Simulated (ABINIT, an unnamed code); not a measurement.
**A GW run on Sr2GaSbO6 (I4/m) in ABINIT, with inputs changed**

A base run on Sr2GaSbO6 (I4/m), then changed inputs.

Calculated with ABINIT 10.8.3; LDA and many-body steps on it, plane waves.

Most raw output is cut from this account.

**1. Starting point**

It takes space group I4/m (No. 87, tetragonal). The conventional cell has a = 5.595 Å, b = 5.595 Å, c = 8.106 Å, α = 90.00°, β = 90.00°, γ = 90.00°. Sr has 12 O at 2.61 to 3.07 Å nearest. Nearest to Ga lie 6 O at 2.00 to 2.04 Å. Nearest to Sb lie 6 O at 2.01 Å. O has 1 Ga at 2.00 Å and 1 Sb at 2.01 Å and 4 Sr at 2.61 to 3.07 Å nearest. Nearest to O lie 1 Sb at 2.01 Å and 1 Ga at 2.04 Å and 4 Sr at 2.80 Å. Farther neighbours and most contacts between anions are not listed.

As a file:

```cif
data_structure
_symmetry_space_group_name_H-M 'I4/m'
_symmetry_Int_Tables_number 87
_cell_length_a 5.5946
_cell_length_b 5.5946
_cell_length_c 8.1060
_cell_angle_alpha 90.000
_cell_angle_beta 90.000
_cell_angle_gamma 90.000
_cell_volume 253.71
loop_
_atom_site_label
_atom_site_type_symbol
_atom_site_symmetry_multiplicity
_atom_site_Wyckoff_symbol
_atom_site_fract_x
_atom_site_fract_y
_atom_site_fract_z
_atom_site_occupancy
Sr1 Sr 4 d 0.00000 0.50000 0.25000 1
Ga1 Ga 2 a 0.00000 0.00000 0.00000 1
Sb1 Sb 2 b 0.50000 0.50000 0.00000 1
O1 O 8 h 0.70861 0.79195 0.00000 1
O2 O 4 e 0.50000 0.50000 0.24791 1
```

The cell and positions are those that the Materials Project relaxed with its own functionals (PBE, PBE+U or r2SCAN), kept fixed. Spin-orbit coupling is left out unless a step names it.

**2. Screening, 2×2×2 mesh, 134 bands, screening to 114.3 eV**

This step: ABINIT 10.8.3; RPA screening on LDA, plane waves, norm-conserving pseudopotentials.

The RPA dielectric matrix is built and inverted for each q.

Input file run.abi:

```
acell 3*1.0 Angstrom
rprim 
  -2.797294000000 2.797294000000 4.052986000000
  2.797294000000 -2.797294000000 4.052986000000
  2.797294000000 2.797294000000 -4.052986000000
ntypat 4
znucl 38 31 51 8
natom 10
typat 1 1 2 3 4 4 4 4 4 4
xred 
  0.750000000000 0.250000000000 0.500000000000
  0.250000000000 0.750000000000 0.500000000000
  0.000000000000 0.000000000000 0.000000000000
  0.500000000000 0.500000000000 0.000000000000
  0.791948000000 0.708613000000 0.500561000000
  0.291387000000 0.791948000000 0.083333333333
  0.708613000000 0.208052000000 0.916666666667
  0.208052000000 0.291387000000 0.499439000000
  0.747908000000 0.747908000000 0.000000000000
  0.252092000000 0.252092000000 0.000000000000
pp_dirpath "pseudos"
pseudos "Sr.upf, Ga.upf, Sb.upf, O.upf"
ecut 45
ngkpt 2 2 2
nshiftk 1
shiftk 0 0 0
kptopt 1
chksymbreak 0
istwfk *1
occopt 1
irdwfk 1
optdriver 3
nband 134
ecuteps 4.2
inclvkb 2
awtr 1
symchi 1
indata_prefix "in"
outdata_prefix "out"
tmpdata_prefix "tmp"
```

On the command line:

```console
$ OMP_NUM_THREADS=1 mpirun -n 16 abinit run.abi > log
```

Wall time 88 s (16 MPI ranks of Arm Neoverse V1, shared host); peak memory 24 GiB.

This step gave:

* ε∞ with local fields, on this mesh, along the program's q direction: 6.131
* the same without local fields: 6.671
* plasma frequency: 32.97 eV
* plane waves in the screening matrix: 339

Local fields lower ε∞ by 8 %. On a Γ-centred mesh this coarse the value itself is usually too large, while a short band sum pulls it down.

**3. Base**

The self-energy is evaluated for the states that the input lists, and the levels follow from it, in one-shot runs by the linearised quasiparticle equation.

This step: G0W0 on LDA, plane waves, norm-conserving pseudopotentials.

Changes to run.abi since step 2:

```diff
@@ -31,8 +31,15 @@
 irdwfk 1
-optdriver 3
+optdriver 4
 nband 134
+gwcalctyp 0
+ecutsigx 45
+symsigma 1
+nkptgw 1
+kptgw 
+  0.0000000000 0.0000000000 0.0000000000
+bdgw 
+  49 52
 ecuteps 4.2
-inclvkb 2
-awtr 1
-symchi 1
+irdscr 1
+ppmodel 1
 indata_prefix "in"
```

The job ended after 12 s (16 MPI ranks; peak memory 12 GiB).

This step gave:

* G0W0 gap on the points computed: 2.832 eV
* starting gap on the mesh: 1.186 eV
* k of the valence top: 0, 0, 0
* k of the conduction bottom: 0, 0, 0
* Z at the valence top: 0.787
* Z at the conduction bottom: 0.82
* least direct G0W0 gap on the computed points: 2.832 eV

The gap on the mesh goes from 1.19 eV to 2.83 eV, a correction of +1.65 eV.

**4. Smaller part of the screening matrix**

Changes to run.abi since step 3:

```diff
@@ -41,3 +41,3 @@
   49 52
-ecuteps 4.2
+ecuteps 2.1
 irdscr 1
```

Elapsed: 10 s, on 16 MPI ranks; peak memory 11 GiB.

This step gave:

- G0W0 gap on the points computed: 3.012 eV
- starting gap on the mesh: 1.186 eV
- k of the valence top: 0, 0, 0
- k of the conduction bottom: 0, 0, 0
- Z at the valence top: 0.808
- Z at the conduction bottom: 0.835
- least direct G0W0 gap on the computed points: 3.012 eV

**5. Exchange cutoff of one hartree**

Changes to run.abi since step 4:

```diff
@@ -34,3 +34,3 @@
 gwcalctyp 0
-ecutsigx 45
+ecutsigx 1
 symsigma 1
@@ -41,3 +41,3 @@
   49 52
-ecuteps 2.1
+ecuteps 4.2
 irdscr 1
```

The job ended after 7 s (16 MPI ranks; peak memory 4.6 GiB).

The run ended normally, though the input holds a fault or crude settings.

The fault put into this input: exchange cutoff of one hartree. It printed a gap of 2.81 eV, an artefact of the input.

**6. Side by side**

Times are wall times on 16 MPI ranks of Arm Neoverse V1, shared host, good to a factor of about two. A run's time includes the screening step that it read.

```
                                 run   mesh  bands  screening cutoff (eV)  DFT gap (eV)  gap on the mesh (eV)  direct (eV)  ε∞ used   time
                                base  2×2×2    134                  114.3         1.186                 2.832        2.832     6.13  100 s
smaller part of the screening matrix  2×2×2    134                   57.1         1.186                 3.012        3.012     6.13   98 s
```

**7. Summary of results**

* base: 2.832 eV
* smaller part of the screening matrix: 3.012 eV
* known limits: not at the basis limit; no spin-orbit coupling; coarse k mesh

In words: Smaller part of the screening matrix: +0.180 eV against base (keys changed: ecuteps). Bands and cutoff are finite, so the gap is not at the basis limit. The miss can reach some tenths of an eV and take either sign; the mesh is an error of its own. In the G0W0 runs levels were corrected at 1 k point alone, so a gap called «on the mesh» is the least over those, and an edge elsewhere would be missed. The 2×2×2 mesh is coarse for this cell, which bears on the long-range parts of exchange and screening. The many-body steps are scalar-relativistic: spin-orbit coupling is not in them.

[Paths, hosts, dates, memory and timing lines, banners, echoed tables and standing remarks are left out of the program output.]

[Logs are printed without paths, hosts, clocks, repeated set-up lines and the standing remarks that a program may print on its own settings, such as how far it seeks lower states.]

[Runs of the session that timed out or met a known fault of the program may be left out.]

[Hosts, paths, dates, database ids (printed as entryN), source tags and the programs' standing remarks are cut or masked in the printed files.]

[G0W0 gaps are taken among the corrected bands and points alone; a level outside them can change the order at an edge.]

[Where the unnamed code stands beside ABINIT at settings called matched, ABINIT's density can come from a denser mesh and the files from another edition; pairs whose starting gaps differed by over 0.03 eV were left out, so agreement reads better than it is.]
